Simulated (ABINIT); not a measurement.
# Quasiparticle gap of HgS (Cinnabar) in ABINIT, part 3 of 3

Wanted: ground state, empty states, screening and self-energy for HgS (Cinnabar).

ABINIT 10.8.3; PBE and many-body steps on it, plane waves. Known limits of the many-body steps: not at the basis limit; screening head approximate; coarse k mesh.

So far. Step 3 (Bands along the symmetry lines): The gap is 1.389 eV, −0.033 eV from the run before at this level. Step 4 (Empty states on the mesh, 3×3×1 mesh, 248 bands): On this mesh the gap is 1.431 eV.

**5. Screening, 3×3×1 mesh, 226 bands, screening to 95.2 eV**

The RPA dielectric matrix is built and inverted for each q.

This step: RPA screening on PBE with spin-orbit coupling, plane waves, norm-conserving pseudopotentials.

run.abi reads:

```
acell 3*1.0 Angstrom
rprim 
  4.145000000008 -0.000000000002 0.000000000000
  -2.072500000002 3.589675298694 0.000000000000
  0.000000000000 0.000000000000 9.496000000000
ntypat 2
znucl 80 16
natom 6
typat 1 1 1 2 2 2
xred 
  0.719800000000 0.000000000000 0.666666666667
  0.000000000000 0.719800000000 0.333333333333
  0.280200000000 0.280200000000 -0.000000000000
  0.488900000000 0.000000000000 0.166666666667
  0.000000000000 0.488900000000 0.833333333333
  0.511100000000 0.511100000000 0.500000000000
pp_dirpath "pseudos"
pseudos "Hg.upf, S.upf"
ecut 29
nspinor 2
ngkpt 3 3 1
nshiftk 1
shiftk 0 0 0
kptopt 1
chksymbreak 0
istwfk *1
occopt 1
irdwfk 1
optdriver 3
nband 226
ecuteps 3.5
inclvkb 0
awtr 1
symchi 1
indata_prefix "in"
outdata_prefix "out"
tmpdata_prefix "tmp"
```

On the command line:

```console
> OMP_NUM_THREADS=1 mpirun -n 4 abinit run.abi > log
```

Numbers of over 12 decimals in the logs are rounded to 6 here.

What it wrote:

```text
.Version 10.8.3 of ABINIT. v10.8.2 released Aug 2026.

 Symmetries : space group P3_2 2 1 (#154); Bravais hP (primitive hexag.)
[... echo of the input left out ...]
== DATASET  1 ==================================================================
-   mpi_nproc: 4, omp_nthreads: 1 (-1 if OMP is not activated)

--- !DatasetInfo
iteration_state: {dtset: 1, }
dimensions: {natom: 6, nkpt: 3, mband: 226, nsppol: 1, nspinor: 2, nspden: 1, mpw: 7195, }
cutoff_energies: {ecut:  29.0, pawecutdg:  -1.0, }
electrons: {nelect:   7.80000000E+01, charge:   0.00000000E+00, occopt:   1.00000000E+00, tsmear:   1.00000000E-02, }

 SCREENING: Calculation of the susceptibility and dielectric matrices

 Based on a program developped by R.W. Godby, V. Olevano, G. Onida, and L. Reining.
 Incorporated in ABINIT by V. Olevano, G.-M. Rignanese, and M. Torrent.
.Using double precision arithmetic ; gwpc =  8

[... cell and pseudopotentials left out ...]
--------------------------------------------------------------------------------

 ==== K-mesh for the wavefunctions ====
 Number of points in the irreducible wedge :     3
[... list of points left out ...]
 Together with  6 symmetry operations and time-reversal symmetry
 yields     9 points in the full Brillouin Zone.

 ==== Q-mesh for the screening function ====
 Number of points in the irreducible wedge :     3
[... list of points left out ...]
 Together with  6 symmetry operations and time-reversal symmetry
 yields     9 points in the full Brillouin Zone.

 setmesh: FFT mesh size selected  =    24x   24x   60
          total number of points  =        34560

 vcoul_init : cutoff-mode = AUXILIARY_FUNCTION
 q-points for optical limit:   1
     1)      0.000010    0.000020    0.000030

- screening: taking advantage of time-reversal symmetry
- Maximum band index for partially occupied states nbvw = 78
- Remaining bands to be divided among processors   nbcw = 148
- Number of bands treated by each node ~37

 Number of electrons calculated from density =   78.0000; Expected =   78.0000
 average of density, n =  0.081805
 r_s =    1.4290
 omega_plasma =   27.5895 [eV]

 calculating chi0 at frequencies [eV] :
  1    0.000000E+00    0.000000E+00
  2    0.000000E+00    2.758954E+01

--------------------------------------------------------------------------------
  q-point number  1        q = ( 0.000000, 0.000000, 0.000000) [r.l.u.]
--------------------------------------------------------------------------------
[... chi0 elements left out ...]
 For q-point:  0.000010 0.000020 0.000030
  dielectric constant =   9.3197
  dielectric constant without local fields =  10.8276

  Average fulfillment of the sum rule on Im[epsilon] for q-point    1 :     45.66  [%]
[... wings left out ...]
  q-point number  2        q = ( 0.333333, 0.000000, 0.000000) [r.l.u.]
--------------------------------------------------------------------------------
[... chi0 elements left out ...]
  Average fulfillment of the sum rule on Im[epsilon] for q-point    2 :     47.98  [%]

 [... 1 further q-points ...]
```

Run time: 60 s. Hardware: 4 MPI ranks of Arm Neoverse V2, shared host; peak memory 2 GiB; 4 min of CPU time.

This step gave:

```yaml
eps_infinity_with_local_fields_on_this_mesh_along_the_program_s_q_direction: 9.320
the_same_without_local_fields: 10.83
plasma_frequency: 27.59 eV
plane_waves_in_the_screening_matrix: 309
```

Local fields lower ε∞ by 14 %. On a Γ-centred mesh this coarse the value itself is usually too large, while a short band sum pulls it down.

**6. Self-energy, 3×3×1 mesh, 226 bands, screening to 95.2 eV**

The self-energy is evaluated for the states that the input lists, and the levels follow from it, in one-shot runs by the linearised quasiparticle equation.

This step: G0W0 on PBE with spin-orbit coupling, plane waves, norm-conserving pseudopotentials.

Changes to run.abi since step 5:

```diff
@@ -28,8 +28,15 @@
 irdwfk 1
-optdriver 3
+optdriver 4
 nband 226
+gwcalctyp 0
+ecutsigx 29
+symsigma 0
+nkptgw 1
+kptgw 
+  0.0000000000 0.0000000000 0.0000000000
+bdgw 
+  75 82
 ecuteps 3.5
-inclvkb 0
-awtr 1
-symchi 1
+irdscr 1
+ppmodel 1
 indata_prefix "in"
```

What it wrote:

```text
.Version 10.8.3 of ABINIT. v10.8.2 released Aug 2026.

 Symmetries : space group P3_2 2 1 (#154); Bravais hP (primitive hexag.)
[... echo of the input left out ...]
== DATASET  1 ==================================================================
-   mpi_nproc: 4, omp_nthreads: 1 (-1 if OMP is not activated)

--- !DatasetInfo
iteration_state: {dtset: 1, }
dimensions: {natom: 6, nkpt: 3, mband: 226, nsppol: 1, nspinor: 2, nspden: 1, mpw: 7195, }
cutoff_energies: {ecut:  29.0, pawecutdg:  -1.0, }
electrons: {nelect:   7.80000000E+01, charge:   0.00000000E+00, occopt:   1.00000000E+00, tsmear:   1.00000000E-02, }

 SIGMA: Calculation of the GW corrections

 Based on a program developped by R.W. Godby, V. Olevano, G. Onida, and L. Reining.
 Incorporated in ABINIT by V. Olevano, G.-M. Rignanese, and M. Torrent.
.Using double precision arithmetic ; gwpc =  8

[... cell and pseudopotentials left out ...]
--------------------------------------------------------------------------------

 ==== K-mesh for the wavefunctions ====
 Number of points in the irreducible wedge :     3
[... list of points left out ...]
 Together with  6 symmetry operations and time-reversal symmetry
 yields     9 points in the full Brillouin Zone.

 ==== Q-mesh for screening function ====
 Number of points in the irreducible wedge :     3
[... list of points left out ...]
 Together with  6 symmetry operations and time-reversal symmetry
 yields     9 points in the full Brillouin Zone.

 vcoul_init : cutoff-mode = AUXILIARY_FUNCTION
 q-points for optical limit:   1
     1)      0.000010    0.000020    0.000030
 setmesh: FFT mesh size selected  =    36x   36x   90
          total number of points  =       116640

 Number of electrons calculated from density =   78.0000; Expected =   78.0000
 average of density, n =  0.081805
 r_s =    1.4290
 omega_plasma =   27.5895 [eV]

 === KS Band Gaps ===
  >>>> For spin  1
   Minimum direct gap =   1.4309 [eV], located at k-point      :   0.0000  0.0000  0.0000
   Fundamental gap    =   1.4309 [eV], Top of valence bands at :   0.0000  0.0000  0.0000
                                       Bottom of conduction at :   0.0000  0.0000  0.0000
 SIGMA fundamental parameters:
 PLASMON POLE MODEL  1
 number of plane-waves for SigmaX                 7195
 number of plane-waves for SigmaC and W            309
 number of plane-waves for wavefunctions          7195
 number of bands                                   226
 number of independent spin polarizations            1
 number of spinorial components                      2
 number of k-points in IBZ                           3
 number of q-points in IBZ                           3
 number of symmetry operations                       6
 number of k-points in BZ                            9
 number of q-points in BZ                            9
 number of frequencies for dSigma/dE                 9
 frequency step for dSigma/dE [eV]                0.25
 number of omega for Sigma on real axis              0
 max omega for Sigma on real axis  [eV]           0.00
 zcut for avoiding poles [eV]                     0.10

 EPSILON^-1 parameters (SCR file):
 dimension of the eps^-1 matrix on file            309
 dimension of the eps^-1 matrix used               309
 number of plane-waves for wavefunctions          7195
 number of bands                                   226
 number of q-points in IBZ                           3
 number of frequencies                               2
 number of real frequencies                          1
 number of imag frequencies                          1

 matrix elements of self-energy operator (all in [eV])

 Perturbative Calculation

--- !SelfEnergy_ee
iteration_state: {dtset: 1, }
kpoint     : [   0.000,    0.000,    0.000, ]
spin       : 1
KS_gap     :    1.431
QP_gap     :    2.296
Delta_QP_KS:    0.865
data: !SigmaeeData |
     Band     E0 <VxcDFT>   SigX SigC(E0)      Z dSigC/dE  Sig(E)    E-E0       E
       75   5.561 -14.952 -17.907   2.906   0.785  -0.274 -14.991  -0.039   5.522
       76   5.561 -14.952 -17.908   2.906   0.785  -0.274 -14.991  -0.039   5.522
       77   5.571 -14.999 -17.964   2.919   0.785  -0.274 -15.035  -0.036   5.534
       78   5.571 -14.999 -17.964   2.919   0.785  -0.274 -15.035  -0.036   5.534
       79   7.001 -14.995 -11.570  -2.390   0.801  -0.248 -14.166   0.829   7.831
       80   7.001 -14.995 -11.570  -2.390   0.801  -0.248 -14.166   0.829   7.831
       81   8.857 -11.655  -7.520  -3.287   0.816  -0.226 -10.963   0.692   9.548
       82   8.857 -11.655  -7.540  -3.271   0.816  -0.226 -10.967   0.688   9.545

== END DATASET(S) ==============================================================
================================================================================

 -outvars: echo values of variables after computation  --------
           etotal      0.0000000000E+00
            nband         226
             nkpt           3
          spgroup         154
 [... the other variables as echoed above ...]

 Calculation completed.
```

The job ended after 43 s (4 MPI ranks; peak memory 1.6 GiB; 2.9 min of CPU time).

This step gave:

```yaml
g0w0_gap_on_the_points_computed: 2.297 eV
starting_gap_on_the_mesh: 1.431 eV
k_of_the_valence_top: 0, 0, 0
k_of_the_conduction_bottom: 0, 0, 0
z_at_the_valence_top: 0.785
z_at_the_conduction_bottom: 0.801
least_direct_g0w0_gap_on_the_computed_points: 2.297 eV
```

The gap on the mesh goes from 1.43 eV to 2.30 eV, a correction of +0.87 eV.

Limits: finite bands, cutoff and mesh; screening head approximate; coarse k mesh. v1 is the top filled band, c1 the lowest empty one. The levels before and after the correction (eV, zero at the valence-band top of each column):

```
           conduction bottom  valence top
Kohn-Sham               1.43         0.00
     G0W0               2.30         0.00
```

```
             level  energy (eV)
Kohn-Sham  Γ v4-v3       -0.009
Kohn-Sham  Γ v2-v1        0.000
Kohn-Sham  Γ c1-c2        1.431
Kohn-Sham  Γ c3-c4        3.286
     G0W0  Γ v4-v3       -0.012
     G0W0  Γ v2-v1        0.000
     G0W0  Γ c1-c2        2.297
     G0W0  Γ c3-c4        4.014
```

**7. Where the time went**

Times are wall times on the hardware named with each run, good to a factor of about two.

```
                          step     time  share  memory (GiB)
                  ground state  3.2 min   19 %          0.55
bands along the symmetry lines  7.9 min   49 %           1.2
      empty states on the mesh  3.5 min   22 %          0.46
                     screening     60 s    6 %           2.0
                   self-energy     43 s    4 %           1.6
```

**8. Results**

| Property | Result |
| --- | --- |
| PBE gap | 1.39 eV, indirect (only 42 meV under the direct gap) |
| G0W0 gap on the mesh | 2.30 eV |
| G0W0 gap over the zone (rigid shift) | 2.26 eV |
| GW settings | 3×3×1 mesh, 226 bands, screening to 95.2 eV, Godby-Needs plasmon pole |
| known limits | not at the basis limit; screening head approximate; coarse k mesh |

What this shows: G0W0 moves the gap on the mesh from 1.43 eV to 2.30 eV (+0.87 eV), with Z of 0.79 and 0.80 at the edges. The mesh misses the band edges by 0.04 eV in all; a rigid shift gives 2.26 eV for the zone. Local fields lower the RPA ε∞ on this mesh from 10.83 to 9.32; a Γ-centred mesh this coarse tends to raise both, most where the direct gap is narrow, while a short band sum lowers them. Only 1 of the mesh's irreducible points was corrected, so a valley elsewhere could overtake. The dearest step here is «bands along the symmetry lines». Bands and cutoff are finite, so the gap is not at the basis limit. The miss can reach some tenths of an eV and take either sign; the mesh is an error of its own. In the G0W0 run levels were corrected at 1 k point alone, so a gap called «on the mesh» is the least over those, and an edge elsewhere would be missed. The 3×3×1 mesh is coarse for this cell, which bears on the long-range parts of exchange and screening. The long-wavelength limit of the screening leaves out the non-local commutator, which shifts ε∞.

[Paths, hosts, dates, memory and timing lines, banners, echoed tables and standing remarks are left out of the program output.]

[Logs are printed without paths, hosts, clocks, repeated set-up lines and the standing remarks that a program may print on its own settings, such as how far it seeks lower states.]

[Runs of the session that timed out or met a known fault of the program may be left out.]

[Hosts, paths, dates, database ids (printed as entryN), source tags and the programs' standing remarks are cut or masked in the printed files.]

[G0W0 gaps are taken among the corrected bands and points alone; a level outside them can change the order at an edge.]

[Where the unnamed code stands beside ABINIT at settings called matched, ABINIT's density can come from a denser mesh and the files from another edition; pairs whose starting gaps differed by over 0.03 eV were left out, so agreement reads better than it is.]
